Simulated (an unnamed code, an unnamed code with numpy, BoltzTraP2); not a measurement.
# Strain and the band edges of MoSe2, part 2 of 2

Wanted: volume and shear deformation potentials of MoSe2, with elastic constants from the same runs.

unnamed code; DFT PBE, scalar-relativistic, plane waves, PAW.

So far. Step 5 (Strained cell: uniform, -0.5 %): The pressure is 3.95 GPa.

The database entry behind the starting cell has ideal inner coordinates that were not refined, so it need not match the best structure at ambient conditions.

## 8. Strained cell: along z, +0.5 %

A stretch along z gives the potentials and stresses for that axis.

The cell differs from the one that the last finished run ended in (a 3.272 → 3.288 Å, c 12.900 → 12.964 Å; other edges change by under 0.2 %).

Contents of input.yaml:

```yaml
crystal:
  lattice:
    - [3.2880002727, 0.0, 0.0]
    - [-1.6440001364, 2.8474917638, 0.0]
    - [0.0, 0.0, 12.9645]
  atoms:
    - { symbol: Mo, position: [0.3333333333, 0.6666666667, 0.25] }
    - { symbol: Mo, position: [0.6666666667, 0.3333333333, 0.75] }
    - { symbol: Se, position: [0.3333333333, 0.6666666667, 0.6203337888] }
    - { symbol: Se, position: [0.6666666667, 0.3333333333, 0.1203337888] }
    - { symbol: Se, position: [0.3333333333, 0.6666666667, 0.8796662112] }
    - { symbol: Se, position: [0.6666666667, 0.3333333333, 0.3796662112] }
kpoints:
  mp_grid: { grid: [9, 9, 2] }
hamiltonian:
  xc: pbe
scf:
  occupations: { method: gaussian, width: 0.01 }
  n_extra_bands: 9
output:
  forces: true
  stress: true
  eigenvalues: true
  eigenstates:
    kpoints:
      - [-0.367325742, 0.183662871, 0.0]
      - [-0.183662871, -0.183662871, 0.0]
      - [-0.183662871, 0.367325742, 0.0]
      - [0.333333333, 0.333333333, 0.0]
      - [0.0, 0.0, 0.0]
  write_potential: true
  volumetric_format: npy
relax:
  adjacent_minimum: "off"
  f_tol: 0.002
  max_steps: 30
```

Run with:

```
dft run input.yaml --threads 4 --pin off --max-ram 9216MiB --backend cpu --events-out ev --progress --plain --runs-dir out
```

Numbers of over 12 decimals in the logs are rounded to 6 here.

Log:

```text
[...]
Crystal: 6 atoms, lattice volume = 121.381 Å³
Basis set: ecut = 420 eV, 2419 PW (Γ), exchange–correlation on 48×48×180 points (8 copies of the dense FFT grid, shifted against one another)
Bands: 55, of which v1, the nominal top of the filled ones, is band 46 counted from 1 (45 counted from 0)
Symmetry: 24 space group operations
[...]
F+E_penalty+E_count = -31792.35936853 eV   max|allowed force component| = 1.240e-3 eV/Å
  atoms:
    - { symbol: Mo, position: [0.333333, 0.666667, 0.250000] }
    - { symbol: Mo, position: [0.666667, 0.333333, 0.750000] }
    - { symbol: Se, position: [0.333333, 0.666667, 0.620927] }
    - { symbol: Se, position: [0.666667, 0.333333, 0.120927] }
    - { symbol: Se, position: [0.333333, 0.666667, 0.879073] }
    - { symbol: Se, position: [0.666667, 0.333333, 0.379073] }
[key lines of the parts left out:]
SCF converged after 4 iterations
Free energy (F): -31792.359369 eV
Fermi energy:    12.821940 eV
P = ⅓ Tr σ = 2.7898 GPa (27.898 kbar)
```

Wall time 8.2 s (4 threads of Arm Neoverse V2, shared host); peak memory 0.61 GiB; 31 s of CPU time.

From the run's Fermi level; bands 1 to 46 are filled. Levels at the listed points:

```
     k1       k2  k3  band 44 (eV)  band 45 (eV)  band 46 (eV)  band 47 (eV)  band 48 (eV)  band 49 (eV)
-0.3673   0.1837   0        -1.935        -1.538        -1.479        0.3636         1.238         1.301
-0.1837  -0.1837   0        -1.935        -1.538        -1.479        0.3636         1.238         1.301
-0.1837   0.3673   0        -1.935        -1.538        -1.479        0.3636         1.238         1.301
 0.3333   0.3333   0        -2.837       -0.9205       -0.7195        0.7267        0.7267         1.192
      0        0   0        -1.555        -1.261       -0.4694         2.043         2.043         2.112
```

The relaxation ends 0.3 meV an atom lower, with a largest force component of 0.0012 eV/Å.

## 9. Strained cell: along z, -0.5 %

The opposite sign, so that central differences cancel the even orders.

The cell differs from the one that the last finished run ended in (c 12.964 → 12.835 Å).

Changes to input.yaml since step 8:

```diff
@@ -4,3 +4,3 @@
     - [-1.6440001364, 2.8474917638, 0.0]
-    - [0.0, 0.0, 12.9645]
+    - [0.0, 0.0, 12.8355]
   atoms:
```

Log:

```text
[...]
Crystal: 6 atoms, lattice volume = 120.173 Å³
Basis set: ecut = 420 eV, 2347 PW (Γ), exchange–correlation on 48×48×180 points (8 copies of the dense FFT grid, shifted against one another)
Bands: 55, of which v1, the nominal top of the filled ones, is band 46 counted from 1 (45 counted from 0)
Symmetry: 24 space group operations
[...]
F+E_penalty+E_count = -31792.33687498 eV   max|allowed force component| = 1.146e-3 eV/Å
  atoms:
    - { symbol: Mo, position: [0.333333, 0.666667, 0.25] }
    - { symbol: Mo, position: [0.666667, 0.333333, 0.750000] }
    - { symbol: Se, position: [0.333333, 0.666667, 0.619754] }
    - { symbol: Se, position: [0.666667, 0.333333, 0.119754] }
    - { symbol: Se, position: [0.333333, 0.666667, 0.880246] }
    - { symbol: Se, position: [0.666667, 0.333333, 0.380246] }
[key lines of the parts left out:]
SCF converged after 4 iterations
Free energy (F): -31792.336875 eV
Fermi energy:    13.014977 eV
P = ⅓ Tr σ = 3.0978 GPa (30.978 kbar)
```

Run time: 7.9 s. Hardware: 4 threads; peak memory 0.61 GiB; 30 s of CPU time.

From the run's Fermi level; bands 1 to 46 are filled. Levels at the listed points:

```
     k1       k2  k3  band 44 (eV)  band 45 (eV)  band 46 (eV)  band 47 (eV)  band 48 (eV)  band 49 (eV)
-0.3673   0.1837   0        -1.948         -1.56        -1.499        0.3357         1.241         1.275
-0.1837  -0.1837   0        -1.948         -1.56        -1.499        0.3357         1.241         1.275
-0.1837   0.3673   0        -1.948         -1.56        -1.499        0.3357         1.241         1.275
 0.3333   0.3333   0        -2.824       -0.9504       -0.7308        0.7059        0.7059         1.139
      0        0   0        -1.574        -1.176       -0.4442         2.017         2.017         2.096
```

The relaxation ends 0.3 meV an atom lower, with a largest force component of 0.0011 eV/Å.

## 10. Deformation potentials

Levels of different cells share no zero. Differences between bands need none; single edges are taken against the potential at the nuclei and a deep semicore band.

This step: DFT PBE, scalar-relativistic, plane waves, PAW (unnamed code with numpy post-processing).

Numbers from this step:

```yaml
modulus_for_uniform_scaling_voigt: 65.5 GPa
conduction_volume_potential: 3.209 eV, from the deepest semicore band
valence_volume_potential: 1.656 eV, from the deepest semicore band
longitudinal_constants: 185.3, 185.3, 59 GPa, along x, y and z of the run's Cartesian frame, ions relaxed
effective_acoustic_potentials: 3.11, 4.32 eV, electrons and holes, as the scattering model takes them: the volume part, with a shear part where a uniaxial potential or b and d were obtained; below cubic symmetry the r.m.s. over the strain directions that were run, each counted once
bulk_modulus: 46.4 GPa
volume_deformation_potential_of_the_gap: 1.553 eV, dE_gap/dlnV
pressure_coefficient_of_the_gap: -78.1 meV/GPa
```

Central differences at +-0.005; hydro per unit volume strain; mean over a degenerate set; potential at the nuclei: smooth potential under a Gaussian of 0.2 Å, mean over atoms; neither reference gives absolute potentials. Deformation, by row:

```
strain        band     point  kx (Å⁻¹)  ky (Å⁻¹)  kz (Å⁻¹)  dE/d(strain), from the electrostatic potential at the nuclei (eV)  the same from the deepest semicore band (eV)  lowest branch less the mean (eV)  highest branch less the mean (eV)
 hydro  conduction  Γ-K 0.55    -0.702         0         0                                                              2.307                                         3.209                                 -                                  -
 hydro  conduction         K    -1.274         0         0                                                             -3.461                                        -2.559                                 0                                  0
 hydro     valence         Γ         0         0         0                                                              0.754                                         1.656                                 -                                  -
    xx  conduction  Γ-K 0.55    -0.702         0         0                                                              3.486                                         4.698                                 -                                  -
    xx  conduction  Γ-K 0.55    -0.351    -0.608         0                                                              2.759                                         3.971                                 -                                  -
    xx  conduction         K    -1.274         0         0                                                              -5.32                                        -4.109                            -0.095                              0.095
    xx     valence         Γ         0         0         0                                                              3.327                                         4.538                                 -                                  -
    zz  conduction  Γ-K 0.55    -0.702         0         0                                                              0.942                                         1.231                                 -                                  -
    zz  conduction         K    -1.274         0         0                                                              0.223                                         0.512                                 0                                  0
    zz     valence         Γ         0         0         0                                                             -4.372                                        -4.084                                 -                                  -
```

One per cent more volume, by uniform scaling, moves the gap of 0.81 eV by +16 meV.

## 11. Results

| Quantity | Value |
| --- | --- |
| modulus for uniform scaling (Voigt) | 65.5 GPa |
| conduction volume potential | 3.209 eV, from the deepest semicore band |
| valence volume potential | 1.656 eV, from the deepest semicore band |
| longitudinal constants | 185.3, 185.3, 59 GPa, along x, y and z of the run's Cartesian frame, ions relaxed |
| effective acoustic potentials | 3.11, 4.32 eV, electrons and holes, as the scattering model takes them: the volume part, with a shear part where a uniaxial potential or b and d were obtained; below cubic symmetry the r.m.s. over the strain directions that were run, each counted once |
| bulk modulus | 46.4 GPa |
| volume deformation potential of the gap | 1.553 eV, dE_gap/dlnV |
| pressure coefficient of the gap | -78.1 meV/GPa |

In words: The gap changes by 1.55 eV per unit of uniform volume strain, and by -78 meV per GPa of hydrostatic pressure. Uniform shrinking of the cell narrows the gap. Pressure strains the axes unevenly, the soft one most, so the pressure coefficient follows from the strain along each axis and is not the volume potential over the bulk modulus. Differences between bands need no reference. Shifts of a single edge depend on the reference, and neither one used here is absolute. Spin–orbit coupling is left out, which can shift and split bands of the heavier elements. The cell is held at the given size, where this functional leaves a pressure of 2.9 GPa; gaps, masses and elastic constants belong to that cell. If the crystal is layered, the relaxed spacing and all that follows from it lack the dispersion forces that bind the layers. Below cubic symmetry pressure strains the axes unequally, so the pressure coefficient is built from the potentials along the axes and differs from −a/B.

Calculation against experiment:

| quantity | measured | PBE |
| --- | --- | --- |
| band gap (least gap) (eV) | 1.16 | 0.81 (-0.35 eV) |

Measured values from arxiv:2208.02505 (2022).

**Verdict.** The band gap is off by -0.35 eV: fair agreement. Local and semilocal functionals usually give gaps below the measured ones. An optical gap can lie under the band gap by the exciton's binding. Zero-point and thermal motion shift the measured gap.

[Launcher and loader lines and one remark on files are left out of these logs.]

[Logs are printed without paths, hosts, clocks, repeated set-up lines and the standing remarks that a program may print on its own settings, such as how far it seeks lower states.]

[Hosts, paths, dates, database ids (printed as entryN), source tags and the programs' standing remarks are cut or masked in the printed files.]
